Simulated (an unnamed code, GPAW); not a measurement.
## Optical spectrum of Sn2SO (model structure), level by level

Aim: to see which settings the spectrum of Sn2SO (model structure) depends on. The cell was made here by substitution or stacking, whether or not such a phase is known. It was built so: 1 of the 2 S atoms of the cell replaced by O in the P-1 structure of SnS. The cell is first relaxed with the unnamed code.

Calculated with GPAW 26.7.0; DFT, PBE, plane-wave PAW (GPAW data sets), scalar-relativistic, RPA, optical limit.

Most raw output is cut from this account.

### Step 1. The structure

The structure is triclinic, space group P1 (No. 1). The conventional cell has a = 3.793 Å, b = 3.795 Å, c = 10.168 Å, α = 81.93°, β = 89.34°, γ = 89.99°. Sn has 1 O at 2.36 Å and 4 S at 2.69 to 2.72 Å nearest. Nearest to Sn lie 1 S at 2.36 Å and 4 O at 2.69 to 2.72 Å. S has 5 Sn at 2.36 to 2.72 Å nearest. Nearest to O lie 5 Sn at 2.36 to 2.72 Å. 1 of the 2 S atoms of the cell replaced by O in the P-1 structure of SnS. Farther neighbours and most contacts between anions are not listed.

### Step 2. Relaxation

The structure was built or cut out here, so it is relaxed before any spectrum is computed.

This step: DFT, PBE, plane-wave PAW, default files, scalar-relativistic, relaxation (unnamed code).

Input file input.yaml:

```yaml
crystal:
  lattice:
    - [3.79269186, 0.0, 0.0]
    - [0.00059044, 3.79504311, 0.0]
    - [0.11645248, 1.42677266, 10.06693218]
  atoms:
    - { symbol: Sn, position: [0.74229024, 0.69623983, 0.63437818] }
    - { symbol: Sn, position: [0.25770976, 0.30376017, 0.36562182] }
    - { symbol: S, position: [0.2469116, 0.2123543, 0.60038195] }
    - { symbol: O, position: [0.7530884, 0.7876457, 0.39961805] }
kpoints:
  mp_grid: { grid: [6, 6, 3] }
scf:
  occupations: { method: fermi_dirac, width: 0.05 }
hamiltonian:
  xc: pbe
output:
  forces: true
  stress: true
relax:
  f_tol: 0.02
  max_steps: 50
  cell: {}
```

On the command line:

```console
dft run input.yaml --threads 1 --pin off --max-ram 4096MiB --backend cpu --events-out ev --progress --plain --runs-dir out
```

Wall time 14 min (1 thread of Arm Neoverse V1, shared host); peak memory 0.54 GiB.

Step by step (22 of 48):

| step | energy less that of the first step (eV) | largest force component (eV/Å) | pressure (GPa) | volume (Å³) |
| --- | --- | --- | --- | --- |
| 1 | 0.0000 | 2.2977 | 2.03 | 144.90 |
| 3 | -0.3015 | 0.2417 | 0.04 | 149.06 |
| 5 | -0.4626 | 0.6335 | 0.53 | 156.47 |
| 8 | -0.7614 | 0.1778 | -0.03 | 162.31 |
| 10 | -0.8122 | 0.5030 | 0.00 | 156.21 |
| 12 | -0.9219 | 0.2113 | -0.41 | 155.35 |
| 14 | -0.9367 | 0.1684 | -0.06 | 152.44 |
| 17 | -0.9455 | 0.0018 | 0.00 | 146.45 |
| 19 | -0.9508 | 0.0355 | 0.02 | 139.88 |
| 21 | -0.9629 | 0.1068 | 0.16 | 126.48 |
| 23 | -0.9668 | 0.6922 | 1.33 | 110.46 |
| 26 | -1.0067 | 0.1922 | 0.39 | 104.68 |
| 28 | -1.0712 | 0.1628 | 0.58 | 93.53 |
| 30 | -1.0851 | 0.1666 | 0.23 | 93.51 |
| 32 | -1.0328 | 0.3869 | -1.63 | 100.53 |
| 35* | -1.1172 | 0.0058 | 0.27 | 93.13 |
| 37 | -1.1253 | 0.0726 | -0.22 | 95.12 |
| 39 | -1.1279 | 0.0093 | 0.01 | 94.99 |
| 41* | -1.1323 | 0.0114 | 0.04 | 95.13 |
| 44 | -1.1322 | 0.0056 | -0.01 | 95.71 |
| 46* | -1.1330 | 0.0099 | 0.03 | 95.80 |
| 48* | -1.1330 | 0.0007 | 0.00 | 95.85 |

Relaxation steps marked * repeat the geometry before them on a plane-wave basis chosen anew for their cell, so energy and pressure can jump there. Other such steps can lie between the rows shown. Relaxation steps 13, 23, 32, 43 were tried and not accepted.

| cell as run | before | after | change |
| --- | --- | --- | --- |
| a (Å) | 3.793 | 4.644 | +22.5 % |
| b (Å) | 3.795 | 3.668 | -3.3 % |
| α (°) | 81.93 | 71.82 | -12.3 % |
| β (°) | 89.34 | 95.24 | +6.6 % |
| γ (°) | 89.99 | 90.02 | +0.0 % |

The atoms that moved most (Å, along periodic axes as changes of fractional coordinates times the final cell, across vacuum about the mean position):

| atom | dx | dy | dz | length |
| --- | --- | --- | --- | --- |
| Sn2 | 0.629 | 0.236 | -0.209 | 0.703 |
| O4 | -0.624 | 0.174 | 0.250 | 0.694 |
| Sn1 | 0.285 | -0.230 | -0.011 | 0.366 |
| S3 | -0.289 | -0.179 | -0.031 | 0.342 |

The relaxed structure:

```cif
data_structure
_symmetry_space_group_name_H-M 'P 1'
_symmetry_Int_Tables_number 1
_cell_length_a 4.6443
_cell_length_b 3.6683
_cell_length_c 5.9491
_cell_angle_alpha 71.819
_cell_angle_beta 95.239
_cell_angle_gamma 90.021
_cell_volume 95.85
loop_
_atom_site_label
_atom_site_type_symbol
_atom_site_fract_x
_atom_site_fract_y
_atom_site_fract_z
_atom_site_occupancy
Sn1 Sn 0.80376 0.63285 0.73093 1
Sn2 Sn 0.39074 0.38371 0.23625 1
S3 S 0.18413 0.16640 0.66517 1
O4 O 0.62137 0.81703 0.36765 1
```

The relaxation ends with a largest force component of 7.5e-4 eV/Å.

### Step 3. Ground state

The self-consistent density comes first; it also tells whether there is a gap, which decides the occupations and the need for a Drude term.

This step: DFT, PBE, plane-wave PAW (GPAW data sets), scalar-relativistic, ground state (GPAW 26.7.0).

Input file gs.py:

```python
from ase import Atoms
from ase.dft.bandgap import bandgap
from gpaw import GPAW, PW, FermiDirac

atoms = Atoms(['Sn', 'Sn', 'S', 'O'],
              cell=[[4.640904974800, 0.001260388200, -0.176986189800],
                    [0.001983658000, 3.666575662000, 0.113790007500],
                    [-0.326803450900, 1.680431545300, 5.697425566900]],
              scaled_positions=[[0.803763886200, 0.632847288600, 0.730929018000],
                                [0.390738987800, 0.383713563700, 0.236253897100],
                                [0.184131311000, 0.166404855000, 0.665165489800],
                                [0.621365815000, 0.817034292800, 0.367651595100]],
              pbc=[True, True, True])
atoms.calc = GPAW(mode=PW(500), xc='PBE', kpts={'size': (5, 7, 4), 'gamma': True},
                  occupations=FermiDirac(0.05), maxiter=150, txt='gs.txt')
print('energy (eV)', atoms.get_potential_energy())
print('Fermi level (eV)', atoms.calc.get_fermi_level())
print('valence electrons', atoms.calc.get_number_of_electrons())
print('gap (eV)', bandgap(atoms.calc, output=None)[0])
print('direct gap (eV)', bandgap(atoms.calc, direct=True, output=None)[0])
atoms.calc.write('gs.gpw')
```

On the command line:

```console
OMP_NUM_THREADS=1 python gs.py
```

Numbers from this step:

```
energy                 : -20.04 eV
Fermi energy           : 4.915 eV
gap on the k-mesh      : 1.210 eV
direct gap on the mesh : 1.210 eV
electrons              : 40
```

There is a gap, 1.21 eV on this mesh (points off the mesh can give less), so no carriers' term is needed.

### Step 4. Bands for the response

At the fixed density, many empty bands are solved on the mesh of the response, since the spectrum sums over them.

This step: DFT, PBE, plane-wave PAW (GPAW data sets), scalar-relativistic, bands at fixed density (GPAW 26.7.0).

Input file nscf.py:

```python
from ase.dft.bandgap import bandgap
from gpaw import GPAW, FermiDirac

calc = GPAW('gs.gpw').fixed_density(kpts={'size': (7, 9, 6), 'gamma': True}, nbands=72, convergence={'bands': 66},
                                    occupations=FermiDirac(0.001), txt='nscf.txt')
print('gap (eV)', bandgap(calc, output=None)[0])
print('direct gap (eV)', bandgap(calc, direct=True, output=None)[0])
print('top band over the Fermi level (eV)', min(calc.get_eigenvalues(kpt=k)[65] for k in range(len(calc.get_ibz_k_points()))) - calc.get_fermi_level())
calc.write('full.gpw', mode='all')
```

On the command line:

```console
OMP_NUM_THREADS=1 python nscf.py
```

Numbers from this step:

| Quantity | Value |
| --- | --- |
| gap on the k-mesh | 1.199 eV |
| direct gap on the mesh | 1.199 eV |

### Step 5. Dielectric function, RPA

Transitions between filled and empty bands, summed over the zone, give the optical response, so mesh, band count and broadening shape it.

The induced potential is part of this response.

This step: DFT, PBE, plane-wave PAW (GPAW data sets), scalar-relativistic, RPA, optical limit (GPAW 26.7.0).

Input file df.py:

```python
from gpaw.response.df import DielectricFunction

df = DielectricFunction('full.gpw', frequencies={'type': 'nonlinear', 'domega0': 0.03, 'omega2': 8},
                        ecut=60,
                        eta=0.1,
                        nbands=66,
                        txt='df.txt')
for direction in ['x', 'y', 'z']:
    df.get_dielectric_function(xc='RPA', direction=direction, filename=f'df_{direction}.csv')
```

On the command line:

```console
OMP_NUM_THREADS=1 python df.py
```

Numbers from this step:

* electronic dielectric constant ε∞, mean over x, y and z (by symmetry where fewer were run): 8.940
* centre of weight of the strongest loss peak in the window: 16.03 eV

The Im ε has structure finer than the step of the table below, so its rows give means over 1 eV, whole bins alone (the curve runs from 0 to 21.9 eV). Peaks (eV: height): E ∥ x 3.2: 13.4; E ∥ y 3.2: 9.96, 5.2: 8.93; E ∥ z 2.7: 12.4, 3.4: 12.0.

Sum at mesh points, not converged in k; values under the direct gap are tails of Lorentzian lines. The Im ε by photon energy; means over each step:

| photon energy (eV) | E ∥ x | E ∥ y | E ∥ z |
| --- | --- | --- | --- |
| 1 | 0.497 | 0.646 | 0.465 |
| 2 | 6.40 | 2.39 | 5.49 |
| 3 | 11.2 | 7.98 | 11.4 |
| 4 | 9.49 | 7.94 | 7.97 |
| 5 | 5.80 | 8.37 | 6.24 |
| 6 | 4.18 | 7.18 | 4.01 |
| 7 | 2.89 | 4.62 | 2.65 |
| 8 | 1.94 | 3.15 | 2.02 |
| 9 | 1.98 | 2.34 | 1.82 |
| 10 | 1.76 | 1.82 | 1.65 |
| 11 | 1.63 | 1.35 | 1.68 |
| 12 | 1.30 | 1.06 | 1.23 |
| 13 | 1.06 | 0.856 | 0.996 |
| 14 | 0.872 | 0.689 | 0.943 |
| 15 | 0.556 | 0.539 | 0.701 |
| 16 | 0.483 | 0.457 | 0.559 |
| 17 | 0.380 | 0.384 | 0.443 |
| 18 | 0.364 | 0.337 | 0.412 |
| 19 | 0.309 | 0.291 | 0.370 |
| 20 | 0.286 | 0.254 | 0.334 |
| 21 | 0.259 | 0.224 | 0.310 |

### Step 6. ALDA kernel

The adiabatic LDA kernel adds short-range exchange and correlation to the response; in crystals it binds no excitons.

This step: DFT, PBE, plane-wave PAW (GPAW data sets), scalar-relativistic, linear-response TDDFT with the ALDA kernel, optical limit (GPAW 26.7.0).

Edit df.py of step 5 so:

```diff
@@ -8,2 +8,2 @@
 for direction in ['x', 'y', 'z']:
-    df.get_dielectric_function(xc='RPA', direction=direction, filename=f'df_{direction}.csv')
+    df.get_dielectric_function(xc='ALDA', direction=direction, filename=f'df_{direction}.csv')
```

On the command line:

```console
OMP_NUM_THREADS=1 python df.py
```

This step gave:

* electronic dielectric constant ε∞, mean over x, y and z (by symmetry where fewer were run): 9.381
* centre of weight of the strongest loss peak in the window: 16.08 eV

The runs together, line E ∥ x. The Im ε, E ∥ x by photon energy; read off at these points:

| photon energy (eV) | base run | ALDA kernel |
| --- | --- | --- |
| 0.0 | 0 | 0 |
| 1.0 | 0.327 | 0.349 |
| 2.0 | 6.51 | 6.98 |
| 3.0 | 10.9 | 12.2 |
| 3.2 | 13.3 | 14.5 |
| 4.0 | 9.19 | 9.16 |
| 5.0 | 5.93 | 6.07 |
| 6.0 | 4.20 | 4.26 |
| 7.0 | 3.00 | 3.01 |
| 8.0 | 1.95 | 2.02 |
| 9.0 | 1.90 | 2.07 |
| 10.0 | 1.70 | 1.83 |
| 11.0 | 1.67 | 1.70 |
| 12.0 | 1.34 | 1.34 |
| 13.0 | 1.13 | 1.10 |
| 14.0 | 0.884 | 0.833 |
| 15.0 | 0.534 | 0.517 |
| 16.0 | 0.495 | 0.483 |
| 17.0 | 0.379 | 0.386 |
| 18.0 | 0.367 | 0.375 |
| 19.0 | 0.308 | 0.314 |
| 20.0 | 0.288 | 0.293 |
| 21.0 | 0.253 | 0.252 |

ε∞ goes from 8.94 to 9.38 and the centre of weight of the strongest loss peak goes from 16.0 to 16.1 eV.

### Step 7. Outcome

* electronic dielectric constant ε∞, mean over x, y and z (by symmetry where fewer were run) (RPA): 8.94
* centre of weight of the strongest loss peak in the window, first axis: 16.0 eV

**Reading.** ε∞ moves in “ALDA kernel” (+5 %). On the mesh the gap is 1.20 eV and the least direct gap 1.20 eV. In the base spectrum excitons and phonon-assisted transitions are missing; PBE gaps are as a rule too small, which pulls the onset down and ε∞ up. Spin-orbit coupling is left out although heavy atoms are present. In this version of GPAW the matrix elements of the optical limit are incomplete, which can lower ε − 1 by up to a tenth where first-row anions or d states rule, and shift it by more in d metals. In the base run the sum runs over mesh points 0.20 Å⁻¹ apart with no interpolation, so peaks are partly noise of the mesh; over so small a direct gap single mesh points weigh heavily, so ε∞, n and their changes from run to run can be far off.

[Machine, clock and banner lines and Python warnings are left out of the logs.]

[Logs are printed without paths, hosts, clocks, repeated set-up lines and the standing remarks that a program may print on its own settings, such as how far it seeks lower states.]

[Hosts, paths, dates, database ids (printed as entryN), source tags and the programs' standing remarks are cut or masked in the printed files.]
